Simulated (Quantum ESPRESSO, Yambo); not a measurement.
Planning a run of Yambo 5.3.0 on GaP (F-43m). The input:

```
optics
bss
bse
em1s
dipoles
rim_cut
RandQpts= 1000000
RandGvec= 1 RL
Chimod= "HARTREE"
BSKmod= "SEX"
BSEmod= "resonant"
BSSmod= "d"
BSENGexx= 1 RL
BSENGBlk= 4 Ry
% BSEQptR
 1 | 1 |
%
% BSEBands
 12 | 15 |
%
% BEnRange
 0 | 5 | eV
%
% BDmRange
 0.1 | 0.1 | eV
%
BEnSteps= 101
% BLongDir
 1 | 0 | 0 |
%
% BndsRnXs
 5 | 22 |
%
NGsBlkXs= 4 Ry
% LongDrXs
 1 | 1 | 1 |
%
% KfnQP_E
 0.884 | 1.0 | 1.0 |
%
WRbsWF
FFTGvecs= 47 Ry
```

```sh
OMP_NUM_THREADS=1 mpirun -n 4 yambo -F bse16.in -J bse16,bse15_W -C bse16 > bse16.log
```

The stored states that it reads are on a 12×12×12 mesh. The structure is cubic, space group F-43m (No. 216). The conventional cell has a = 5.450 Å, b = 5.450 Å, c = 5.450 Å, α = 90.00°, β = 90.00°, γ = 90.00°. Nearest to Ga lie 4 P at 2.36 Å. Nearest to P lie 4 Ga at 2.36 Å. Farther neighbours are not listed.

Q: How long will it take on 4 MPI ranks of Arm Neoverse V2, shared host, and how much memory?

It took 16 min; on shared hardware allow 7.9 min to 32 min. Peak host memory was 6.9 GiB.

The kernel grows as the square of the matrix size, and full diagonalisation as its cube.

[Paths, hosts, dates, memory and timing lines, banners, echoed tables and standing remarks are left out of the program output.]

[Logs are printed without paths, hosts, clocks, repeated set-up lines and the standing remarks that a program may print on its own settings, such as how far it seeks lower states.]

[Runs of the session that timed out or met a known fault of the program may be left out.]

[Hosts, paths, dates, database ids (printed as entryN), source tags and the programs' standing remarks are cut or masked in the printed files.]

[This study's Quantum ESPRESSO runs used version 7.5.]
